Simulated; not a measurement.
# Charge state 0 of Ga_i (4-fold void) in GaN (F-43m)

Aim: the structure, spin and electronic states of Ga_i (4-fold void) in GaN (F-43m) with charge 0. The model is a cell of 54 host atoms with 1 Ga put in.

Main program and level: unnamed code; plane-wave PAW DFT, r2SCAN and HSE06; relaxation and single points of a defect supercell.

### Step 1. Starting point

The cell holds 55 atoms: 28 Ga and 27 N. Its edges and angles: a = 9.542 Å, b = 9.542 Å, c = 9.542 Å, α = 60.0°, β = 60.0°, γ = 60.0°. It derives from GaN (space group F-43m). Nearest the centre at fractional (0.167, 0.833, 0.833): Ga55 at 0.00 Å, N14 at 1.95 Å, N6 at 1.95 Å, N36 at 1.95 Å, N18 at 1.95 Å, Ga35 at 2.25 Å, Ga23 at 2.25 Å, Ga13 at 2.25 Å.

Structure file:

```xyz
55
Lattice="0.0000 6.7473 6.7473 6.7473 0.0000 6.7473 6.7473 6.7473 0.0000" Properties=species:S:1:pos:R:3 pbc="T T T"
Ga    0.0000    0.0000    0.0000
N     1.1245    1.1245    1.1245
Ga    2.2491    2.2491    0.0000
N     3.3736    3.3736    1.1245
Ga    4.4982    4.4982    0.0000
N     5.6227    5.6227    1.1245
Ga    2.2491    0.0000    2.2491
N     3.3736    1.1245    3.3736
Ga    4.4981    2.2491    2.2491
N     5.6228    3.3736    3.3736
Ga    6.7473    4.4982    2.2491
N     7.8719    5.6227    3.3736
Ga    4.4982    0.0000    4.4982
N     5.6227    1.1245    5.6227
Ga    6.7473    2.2491    4.4982
N     7.8719    3.3736    5.6227
Ga    8.9964    4.4982    4.4982
N    10.1209    5.6227    5.6227
Ga    0.0000    2.2491    2.2491
N     1.1245    3.3736    3.3736
Ga    2.2491    4.4981    2.2491
N     3.3736    5.6228    3.3736
Ga    4.4982    6.7473    2.2491
N     5.6227    7.8719    3.3736
Ga    2.2491    2.2491    4.4981
N     3.3736    3.3736    5.6228
Ga    4.4981    4.4981    4.4981
N     5.6228    5.6228    5.6228
Ga    6.7473    6.7473    4.4981
N     7.8719    7.8719    5.6228
Ga    4.4982    2.2491    6.7473
N     5.6227    3.3736    7.8719
Ga    6.7473    4.4981    6.7473
N     7.8719    5.6228    7.8719
Ga    8.9964    6.7473    6.7473
N    10.1209    7.8719    7.8719
Ga    0.0000    4.4982    4.4982
N     1.1245    5.6227    5.6227
Ga    2.2491    6.7473    4.4982
N     3.3736    7.8719    5.6227
Ga    4.4982    8.9964    4.4982
N     5.6227   10.1209    5.6227
Ga    2.2491    4.4982    6.7473
N     3.3736    5.6227    7.8719
Ga    4.4981    6.7473    6.7473
N     5.6228    7.8719    7.8719
Ga    6.7473    8.9964    6.7473
N     7.8719   10.1209    7.8719
Ga    4.4982    4.4982    8.9964
N     5.6227    5.6227   10.1209
Ga    6.7473    6.7473    8.9964
N     7.8719    7.8719   10.1209
Ga    8.9964    8.9964    8.9964
N    10.1209   10.1209   10.1209
Ga   11.2454    6.7473    6.7473
```

The host's dielectric constants go in as inputs: 6.00 for the electrons alone, 10.56 with the ions, computed on the host (DFPT, PBEsol).

The cell's shortest repeat is 9.5 Å.

The run is spin-polarised, with the moment locked to 1 μB.

### Step 2. Relaxing the atoms, r2SCAN

Random displacements of about 0.05 Å break the site symmetry at the start, so that the relaxation can reach a distorted minimum if there is one. Forces are taken on a 2×2×2 shifted mesh. The electron count is odd, so at least one spin is unpaired; this run locks the moment at 1 μB.

Contents of q0_M1.relax/input.yaml:

```yaml
crystal:
  lattice:
    - [0.0, 2.24909695, 2.24909695]
    - [2.24909695, 0.0, 2.24909695]
    - [2.24909695, 2.24909695, 0.0]
  atoms:
    - { symbol: Ga, position: [0.0, 0.0, 0.0] }
    - { symbol: "N", position: [0.25, 0.25, 0.25] }
  supercell: [3, 3, 3]
  defects:
    - { interstitial: { symbol: Ga, position: [0.166667, 0.833333, 0.833333] } }
basis:
  ecutwfc: 500
  xc_grid: 2
hamiltonian:
  xc: r2scan
  pseudopotentials: { kind: paw, paw: { folder: soft_1 } }
kpoints:
  mp_grid: { grid: [2, 2, 2], shift: [0.5, 0.5, 0.5] }
magnetization:
  spin_polarized: true
  initial_magnetization: 1
  spin_locking: { lock_magnetization: hard }
scf:
  occupations: { method: fixed }
  max_iter: 60
output:
  forces: true
  charged_corrections:
    epsilon: 6.0
    static_epsilon: 10.56
    defect_position: [0.166667, 0.833333, 0.833333]
relax:
  f_tol: 0.02
  max_steps: 60
  random_displacement: { amplitude: 0.05, seed: 769 }
checkpoint:
  write: "../q0_M1.relax.run"
  compress: false
  write_wavefunctions: true
  write_every: 100000
```

Launch:

```
$ dft run input.yaml --threads 32 --pin off --max-ram 84787MiB --backend cuda --events-out ev --progress --plain --runs-dir out --max-vram 78GiB
```

Numbers of over 12 decimals in the logs are rounded to 6 here.

Log:

```text
[... repeated set-up lines and file paths are left out, and long positions are rounded to six places ...]
Warning: This run holds its total moment fixed (magnetization.spin_locking.lock_magnetization: hard) and mixes its density by anderson or broyden (scf.mixing.algorithm, typed or taken by auto). [...]
Engine: dft, aarch64-unknown-linux-gnu
Pseudopotentials: kind: paw
Pseudopotential: Ga, paw, valence charge 13, recommended cutoff 500 eV (meta_gga), soft_1/Ga.paw
Pseudopotential: N, paw, valence charge 5, recommended cutoff 500 eV (meta_gga), soft_1/N.paw
Functional definition: r2SCAN
  parameter k0 = 0.174
  parameter k1 = 0.065
  parameter a1 = 4.9479
  exchange = r2scan_x(k0 = k0, k1 = k1, a1 = a1)
  correlation = r2scan_c
[...]
Crystal: 55 atoms, lattice volume = 614.353 Å³
Basis set: ecut = 500 eV, 15593 PW (Γ), exchange–correlation on 144×144×144 points (8 copies of the dense FFT grid, shifted against one another)
Bands: 305, of which v1, the nominal top of the filled ones, is band 250 counted from 1 (249 counted from 0)
Symmetry: 1 space group operations
k-points: 4 of 8 (time reversal used)
Non-local potential: Ga, projectors of the file, l = 0: 2, l = 1: 2, l = 2: 3, l = 3: 1
Non-local potential: N, projectors of the file, l = 0: 2, l = 1: 2, l = 2: 1
PAW form: soft (Blöchl's): semilocal exchange-correlation on the pseudo side does not see the compensation charge
PAW frozen core: Ga, regenerated for the run's functional (the file was generated under x = pbe(κ = 0.804, μ = 0.219515), c = pbe(β = 0.066725))
PAW frozen core: N, regenerated for the run's functional (the file was generated under x = pbe(κ = 0.804, μ = 0.219515), c = pbe(β = 0.066725))
PAW one-centre angular grid: Ga, 590 points (default); XC on 160 Gauss nodes
PAW one-centre angular grid: N, 302 points (default); XC on 160 Gauss nodes
Initial density: superposition of atomic densities (chi_scale 0.1, normalization cell, long waves kept (reshape's long-wave potential 0.21 eV rms))
Starting moments: Σ|m| = 1 μB on 55 of 55 sites
Initial wavefunctions: pseudopotential atomic-orbital guess
[...]
Functional: x = r2scan, c = r2scan; τ floored in thin density (d = 2e-4 eV/Å³)
SCF iter   1: F=—  HF=-116550.410378 eV  |Δ(HF+E_count)|=         —  Δρ=5.82e-2 (↑5.63e-2 ↓5.82e-2)  dr2=6.73e1  dr2_τ=1.98e0  dr2_m=3.42e-2  M=1.000 μB ∫|m|=1.003 μB  Hψ=6923
preconditioner: auto → Resta (q_TF=auto, 2.635 Å⁻¹)  ε∞=4.5  [insulator: Δε(μ)=0.187 eV  Ē_g=17.943 eV  n_scr=180 (ndim 8)  ℏωp=33.5 eV  f_vac=0.000  ε∞_Penn≈4.5]
spin=Collinear: Resta preconditioning applied to the charge; magnetization (m = ρ↑ − ρ↓) channel mixes plain (no charge-response kernel on spin).
SCF iter   2: F=—  HF=-116539.473950 eV  |Δ(HF+E_count)|=    1.09e1  Δρ=3.66e-2 (↑3.66e-2 ↓3.62e-2)  dr2=2.43e1  dr2_τ=9.47e-2  dr2_m=1.46e-3  M=1.000 μB ∫|m|=1.028 μB  Hψ=4037  κ⁻¹=1.0e0(r=1)
[...]
SCF iter  12: F=-116537.405473 eV  HF=-116537.405469 eV  |Δ(HF+E_count)|=   2.72e-5  Δρ=1.38e-5 (↑1.35e-5 ↓1.38e-5)  dr2=1.81e-6  dr2_τ=1.80e-8  dr2_m=1.95e-8  M=1.000 μB ∫|m|=1.034 μB  Hψ=6464
SCF 1 converged in 12 iterations: F = -116537.405473 eV  dr2 = 1.81e-6
  greatest PAW one-centre occupation: 0.994 electrons in one spin orbital (limit 2), on the Ga atom at site 12 (counted from 0), in its partial waves of l = 2
relax step   1: F+E_penalty+E_count = -116537.40547251 eV  Δ(F+E_penalty+E_count) = +0.000e0 eV  max|allowed force component| = 5.834e0 eV/Å  Δτ_max = 0.0000 Å  (12 SCF iters, dr2 threshold 1.00e-5 eV, accepted)
[... the SCF cycles and remarks between the steps are left out from here to the last step ...]
relax step   2: F+E_penalty+E_count = -116540.77410488 eV  Δ(F+E_penalty+E_count) = -3.369e0 eV  max|allowed force component| = 2.466e0 eV/Å  Δτ_max = 0.1088 Å  (8 SCF iters, dr2 threshold 1.00e-4 eV, accepted)
relax step   5: F+E_penalty+E_count = -116541.77765640 eV  Δ(F+E_penalty+E_count) = -1.926e-2 eV  max|allowed force component| = 3.462e-1 eV/Å  Δτ_max = 0.0625 Å  (9 SCF iters, dr2 threshold 2.68e-6 eV, accepted)
relax step   8: F+E_penalty+E_count = -116541.95822385 eV  Δ(F+E_penalty+E_count) = +5.768e-2 eV  max|allowed force component| = 7.801e-1 eV/Å  Δτ_max = 0.1530 Å  (10 SCF iters, dr2 threshold 3.65e-5 eV, rejected (line search))
relax step  11: F+E_penalty+E_count = -116542.14738451 eV  Δ(F+E_penalty+E_count) = -5.888e-3 eV  max|allowed force component| = 2.713e-1 eV/Å  Δτ_max = 0.1134 Å  (9 SCF iters, dr2 threshold 4.43e-6 eV, accepted)
relax step  14: F+E_penalty+E_count = -116542.33171832 eV  Δ(F+E_penalty+E_count) = -8.385e-2 eV  max|allowed force component| = 7.621e-1 eV/Å  Δτ_max = 0.0975 Å  (11 SCF iters, accepted)
[...]
SCF 16 converged in 9 iterations: F = -116542.338465 eV  dr2 = 4.65e-7
[...]
relax step  17: F+E_penalty+E_count = -116542.36846748 eV  Δ(F+E_penalty+E_count) = -6.749e-3 eV  max|allowed force component| = 4.770e-2 eV/Å  Δτ_max = 0.0164 Å  (10 SCF iters, accepted)
[...]
NSCF: frozen V_eff on 4 k-points
the band table was solved once a step of the walk had ended and its energy, with any forces and stress, was formed, with the checks that follow a solve (10515 applications of the Hamiltonian). They found nothing against the state; [...]
[...]
iter 1 solved again at ethr=1.18e-11 eV; its pass at ethr=3.10e-3 eV (dr2=5.89e-8 eV) is discarded
SCF iter   1: F=—  HF=-116542.369196 eV  |Δ(HF+E_count)|=         —  Δρ=1.73e-6 (↑1.73e-6 ↓1.68e-6)  dr2=5.84e-8  dr2_τ=2.29e-10  dr2_m=1.70e-10  M=1.000 μB ∫|m|=1.048 μB  Hψ=8743
[...]
SCF iter   2: F=-116542.369196 eV  HF=-116542.369196 eV  |Δ(HF+E_count)|=   9.85e-8  Δρ=1.32e-6 (↑1.29e-6 ↓1.32e-6)  dr2=3.32e-8  dr2_τ=1.27e-10  dr2_m=1.06e-11  M=1.000 μB ∫|m|=1.048 μB  Hψ=6256
SCF 19 converged in 2 iterations: F = -116542.369196 eV  dr2 = 3.32e-8
[...]
NSCF: frozen V_eff on 4 k-points
the band table was solved once a step of the walk had ended and its energy, with any forces and stress, was formed, with the checks that follow a solve (7907 applications of the Hamiltonian). They found nothing against the state; [...]
SCF converged after 2 iterations
Stability not checked: this state was not tested for a lower state beside it, because the mixer in use, unlike msr1, does not test its closes by its own steps (another_mixer; see scf.mixing.algorithm and scf.lower_state_search)
Magnetization: 1.0000 μB (250.0000 up, 249.0000 down)
Absolute magnetization: 1.0316 μB (∫|ρ↑−ρ↓|, with the PAW one-centre terms)
Spin contamination: 0.0008 ħ² per cell (⟨S²⟩ above its minimum at these occupations)
Per-site moments (μB) at R_I (Å): [(0.0034368, 0.786567), (0.012131, 0.789091), (0.00246327, 0.800969), [... 6 left out ...]
Free energy (F): -116542.369196 eV
Harris-Foulkes:  -116542.369196 eV  (|F-HF|=9.74e-8)
Internal energy: -116542.369196 eV  (E = F + TS)
E sigma→0 (E₀):  -116542.369196 eV
Fermi energy:    13.046373 (↑ 13.361960, ↓ 12.063006) eV
--- Per-component energies (eV) ---
  E_band       = -262.224421
  E_kinetic    = 6636.705675
  E_local      = -39118.845009  (includes V_loc(G=0)·N_el)
  E_nonlocal   = -1523.441008
  E_hartree    = 25001.453758
  E_xc         = -3198.390492
  E_vxc        = -3856.706591  (∫ρ·V_xc dr)
  E_paw        = -59816.596138  (= ΣΔE_a)
  E_vpaw       = -12613.120359  (= ΣTr[D̂ρ^β])
  E_aug_tail   = 0.000703  (compensation charges beyond the density's cutoff)
  E_vtau       = 210.274887  (kinetic-family band-sum trace: ∫τ·v_τ [+ j·A + Jᵃ·Aᵃ] dr)
  E_ewald      = -44504.172605
  E_core_change = -19.084079  (= ΣΔE_core)
  E_smearing   = -0.000000  (= −TS)
  E_closure    = 0.000000  (closes the sum)
  Σ components = -116542.369196   (vs F -116542.369196, Δ=0.00e0)
--- Forces (eV/Å), atoms counted from 1 ---
  atom   1  Ga    -0.00532277    -0.00056766     0.00032233
  atom   2  N     -0.00187533    -0.00181507    -0.00296278
  [... 2 atoms left out ...]
  atom   5  Ga     0.00745084    -0.00623801     0.00108480
  atom   6  N      0.00344976    -0.00509791     0.00398276
  [... 49 more lines of this table ...]
  max |Σ_I F_I| component: 3.79e-4 eV/Å
--- Band table (eV; the first three rows and the last of 8) ---
  k-point 0 ↑: bands = ["-7.0999", "-6.6083", "-6.4426", "-6.4055", "-6.3871", "-6.2727", "-6.2647", "-6.2511", "-6.2409", "-6.2234", [... rest cut ...]
  k-point 1 ↑: bands = ["-6.9191", "-6.7454", "-6.5737", "-6.4728", "-6.4289", "-6.2979", "-6.2318", "-6.2286", "-6.1736", "-6.1682", [... rest cut ...]
--- Relaxed structure (18 steps of the walk, 15 accepted, 0 SCFs on fresh bases) ---
  F+E_penalty+E_count = -116542.36919620 eV   max|allowed force component| = 1.648e-2 eV/Å
  atoms:
    - { symbol: Ga, position: [-0.006861, 0.006976, 0.007532] }
    - { symbol: N, position: [0.085209, 0.083577, 0.084148] }
    [... 2 atoms left out ...]
    - { symbol: Ga, position: [-0.010863, -0.002194, 0.661019] }
    - { symbol: N, position: [0.090039, 0.069471, 0.752727] }
  [... 49 more lines of this table ...]
```

Elapsed: 34 s, on 1 × NVIDIA GB200 with 32 threads of Arm Neoverse V2, shared host; peak memory 3.6 GiB; 3 min of CPU time.

Relaxation path:

| step | energy less that of the first step (eV) | largest force component (eV/Å) |
| --- | --- | --- |
| 1 | 0.0000 | 5.8338 |
| 2 | -3.3686 | 2.4657 |
| 3 | -4.3230 | 0.1270 |
| 4 | -4.3529 | 0.2069 |
| 5 | -4.3722 | 0.3462 |
| 6 | -4.3977 | 0.6391 |
| 7 | -4.6104 | 0.3495 |
| 8 | -4.5528 | 0.7801 |
| 9 | -4.6945 | 0.1758 |
| 10 | -4.7360 | 0.1323 |
| 11 | -4.7419 | 0.2713 |
| 12 | -4.8424 | 0.3478 |
| 13 | -4.8170 | 1.3033 |
| 14 | -4.9262 | 0.7621 |
| 15 | -4.9562 | 0.1871 |
| 16 | -4.9330 | 0.2804 |
| 17 | -4.9630 | 0.0477 |
| 18 | -4.9637 | 0.0165 |

Relaxation steps 8, 13, 16 were tried and not accepted.

The atoms that moved most (Å, from the sites as typed, ahead of the random displacement, the mean shift of all atoms taken out):

| atom | dx | dy | dz | length |
| --- | --- | --- | --- | --- |
| N36 | 0.486 | 0.406 | 0.407 | 0.753 |
| Ga55 | -0.361 | 0.212 | 0.213 | 0.469 |
| Ga35 | -0.189 | -0.249 | -0.248 | 0.399 |
| N18 | -0.025 | -0.268 | -0.269 | 0.381 |
| Ga23 | 0.102 | 0.066 | 0.315 | 0.337 |
| Ga31 | 0.102 | 0.313 | 0.065 | 0.336 |
| Ga17 | -0.111 | -0.137 | -0.137 | 0.223 |
| N24 | 0.136 | 0.061 | 0.131 | 0.199 |

The largest force component ends at 0.0165 eV/Å, within the tolerance of 0.02 eV/Å. The energy fell by 4.96 eV, counted from the randomly displaced start.

Neighbours of Ga55 at the end:

| atom | distance (Å) |
| --- | --- |
| N36 | 1.885 |
| N6 | 2.088 |
| N14 | 2.089 |
| Ga35 | 2.177 |
| Ga31 | 2.400 |
| Ga23 | 2.400 |
| N18 | 2.404 |
| Ga5 | 2.609 |
| Ga13 | 2.611 |

### Step 3. Single point

This run also reports how far each state near the gap is spread, and the spin density at the nuclei.

Contents of q0_M1.semi/input.yaml:

```yaml
crystal:
  checkpoint: "../q0_M1.relax.run"
  host: checkpoint
basis:
  ecutwfc: 500
  xc_grid: 2
hamiltonian:
  xc: r2scan
  pseudopotentials: { kind: paw, paw: { folder: soft_1 } }
kpoints:
  mp_grid: { grid: [2, 2, 2], shift: [0.5, 0.5, 0.5] }
magnetization:
  spin_polarized: true
  initial_magnetization: 1
  spin_locking: { lock_magnetization: hard }
scf:
  occupations: { method: fixed }
  max_iter: 60
output:
  forces: true
  charged_corrections:
    epsilon: 6.0
    static_epsilon: 10.56
    defect_position: [0.166667, 0.833333, 0.833333]
  eigenvalues: true
  eigenstates: { localisation: true }
  efg: {}
checkpoint:
  read: "../q0_M1.relax.run"
  write: "../q0_M1.semi.run"
  compress: false
  write_wavefunctions: false
  write_every: 100000
```

Log:

```text
[...]
crystal.checkpoint: the structure is that of <dir>, a `relax` run, at its step 18: its result, under r2scan at a charge of 0 e; 55 atoms read, 0 with a starting moment; crystal.structure_sha256 for this input is
[...]
device memory: the entry about to start is reckoned to put 18.7 GiB on a device that reports 182.5 GiB free (of which the cap on the GPU budget leaves the run 78.0 GiB)
GPU FFT provider: cuFFT
GPU libraries: cuBLAS 13.8.1, cuFFT 12.4.0, cuSOLVER 12.3.2
GPU matrix products: emulated (plane waves: as basis.precision tells), large ones in fixed point in workspaces of 1.00 GiB
Crystal: 55 atoms, lattice volume = 614.353 Å³
Basis set: ecut = 500 eV, 15593 PW (Γ), exchange–correlation on 144×144×144 points (8 copies of the dense FFT grid, shifted against one another)
Bands: 305, of which v1, the nominal top of the filled ones, is band 250 counted from 1 (249 counted from 0)
Symmetry: 1 space group operations
[...]
k-points: 4 of 8 (time reversal used)
[...]
Stability of the state it starts from, as read at its close in the collinear treatment: not read, because the mixer in use, unlike msr1, does not test its closes by its own steps (another_mixer); its run was given moments
Starting moments: Σ|m| = 1 μB on 55 of 55 sites; this step starts from the density that it was given
[...]
GPU buffer pool allocated for 373248 grid points (all kernels)
GPU transforms: local potential and band sums: pruned to the plane-wave sphere, on 72×72×72
[...]
SCF iter   1: F=—  HF=-116542.369196 eV  |Δ(HF+E_count)|=         —  Δρ=1.32e-6 (↑1.29e-6 ↓1.32e-6)  dr2=3.32e-8  dr2_τ=1.27e-10  dr2_m=1.06e-11  M=1.000 μB ∫|m|=1.048 μB  Hψ=6010
[...]
SCF iter   2: F=-116542.369196 eV  HF=-116542.369196 eV  |Δ(HF+E_count)|=   5.43e-8  Δρ=1.04e-6 (↑1.04e-6 ↓1.04e-6)  dr2=2.00e-8  dr2_τ=7.31e-11  dr2_m=1.61e-12  M=1.000 μB ∫|m|=1.048 μB  Hψ=5196
SCF 1 converged in 2 iterations: F = -116542.369196 eV  dr2 = 2.00e-8
[...]
this state was not tested for a lower state beside it, because the mixer in use, unlike msr1, does not test its closes by its own steps (another_mixer; see scf.mixing.algorithm and scf.lower_state_search)
SCF converged after 2 iterations
Magnetization: 1.0000 μB (250.0000 up, 249.0000 down)
Absolute magnetization: 1.0316 μB (∫|ρ↑−ρ↓|, with the PAW one-centre terms)
[...]
Per-site moments (μB) at R_I (Å): [(0.00343682, 0.786567), (0.012131, 0.789091), (0.00246326, 0.800969), [... 6 left out ...]
Free energy (F): -116542.369196 eV
[...]
Internal energy: -116542.369196 eV  (E = F + TS)
E sigma→0 (E₀):  -116542.369196 eV
Fermi energy:    13.046373 (↑ 13.361960, ↓ 12.063004) eV
[...]
--- Forces (eV/Å), atoms counted from 1 ---
  atom   1  Ga    -0.00532281    -0.00056730     0.00031226
  atom   2  N     -0.00187514    -0.00181534    -0.00296358
  [... 2 atoms left out ...]
  atom   5  Ga     0.00744659    -0.00625534     0.00107956
  atom   6  N      0.00345202    -0.00510022     0.00398153
  [... 49 more lines of this table ...]
  max |Σ_I F_I| component: 3.98e-4 eV/Å
--- PAW observables at the nuclei: V_zz in 10²¹ V/m², potentials from the cell's mean, atoms counted from 1 ---
  atom   1  Ga V_zz =    +5.229733   η = 0.9717   by run symmetry: allowed
            electrostatic potential = -4135.419964 V   contact ρ = 191346.972000 e/Å³   contact ρ_s (e/Å³): all electrons +0.512085, valence +0.501756
  [...]
--- Band table (eV; the first three rows and the last of 8) ---
[...]
```

Elapsed: 6 s, on 1 × NVIDIA GB200 with 32 threads; peak memory 3 GiB.

From eigenstates.tsv, first k-point; energies on the run's zero. The participation number counts the atoms that a state is spread over, of 55; bands count from 0.

| spin | band | energy (eV) | occupation | participation | largest share on | share |
| --- | --- | --- | --- | --- | --- | --- |
| down | 243 | 9.221 | 1.00 | 30.9 | N36 | 0.08 |
| down | 244 | 9.289 | 1.00 | 29.6 | N24 | 0.06 |
| down | 245 | 9.345 | 1.00 | 14.0 | N36 | 0.21 |
| down | 246 | 9.715 | 1.00 | 33.9 | N32 | 0.05 |
| down | 247 | 9.743 | 1.00 | 30.6 | N54 | 0.08 |
| down | 248 | 11.963 | 1.00 | 8.9 | N36 | 0.22 |
| down | 249 | 12.731 | 0.00 | 46.6 | Ga35 | 0.06 |
| down | 250 | 13.813 | 0.00 | 23.8 | Ga55 | 0.14 |
| down | 251 | 13.916 | 0.00 | 29.9 | Ga35 | 0.07 |
| down | 252 | 14.131 | 0.00 | 45.0 | Ga35 | 0.05 |
| down | 253 | 14.457 | 0.00 | 51.0 | Ga17 | 0.03 |
| up | 244 | 9.266 | 1.00 | 29.5 | N24 | 0.06 |
| up | 245 | 9.312 | 1.00 | 15.2 | N36 | 0.20 |
| up | 246 | 9.692 | 1.00 | 33.7 | N32 | 0.05 |
| up | 247 | 9.716 | 1.00 | 30.6 | N54 | 0.08 |
| up | 248 | 11.869 | 1.00 | 8.7 | N36 | 0.22 |
| up | 249 | 12.637 | 1.00 | 46.2 | Ga35 | 0.06 |
| up | 250 | 13.658 | 0.00 | 21.9 | Ga55 | 0.15 |
| up | 251 | 13.800 | 0.00 | 29.6 | Ga35 | 0.09 |
| up | 252 | 14.024 | 0.00 | 43.0 | Ga55 | 0.05 |
| up | 253 | 14.397 | 0.00 | 50.6 | Ga53 | 0.03 |
| up | 254 | 14.527 | 0.00 | 49.1 | Ga55 | 0.04 |

The largest moments in the atoms' spheres: N14 0.03, N6 0.03, N36 0.02, N18 0.02, N28 0.02, N30 0.02 μB.

Isotropic hyperfine couplings from the contact spin densities (Fermi contact term with core polarisation, no dipolar part), the largest:

| atom | isotope | distance from the centre (Å) | contact spin density (e/Å³) | A (MHz) |
| --- | --- | --- | --- | --- |
| Ga15 | 69Ga | 3.86 | 1.82 | 289.6 |
| Ga11 | 69Ga | 3.86 | 1.81 | 288.1 |
| Ga53 | 69Ga | 3.87 | 0.744 | 118.7 |
| Ga5 | 69Ga | 2.36 | 0.628 | 100.1 |
| Ga13 | 69Ga | 2.37 | 0.627 | 100.0 |
| Ga31 | 69Ga | 2.57 | 0.602 | 96.0 |
| Ga23 | 69Ga | 2.56 | 0.601 | 95.8 |
| Ga7 | 69Ga | 5.01 | 0.558 | 89.0 |
| Ga3 | 69Ga | 5.01 | 0.557 | 88.9 |
| Ga27 | 69Ga | 5.02 | 0.530 | 84.5 |

(Part 1 of 2 ends here.)

[Logs are printed without paths, hosts, clocks, repeated set-up lines and the standing remarks that a program may print on its own settings, such as how far it seeks lower states.]

[Hosts, paths, dates, database ids (printed as entryN), source tags and the programs' standing remarks are cut or masked in the printed files.]

[A defect's name tells the site on which it was built; relaxed atoms can leave that site.]

[For some hosts the program warned that the k-mesh of the response run may be too coarse for force constants and the static dielectric constant; such warnings are not shown here.]
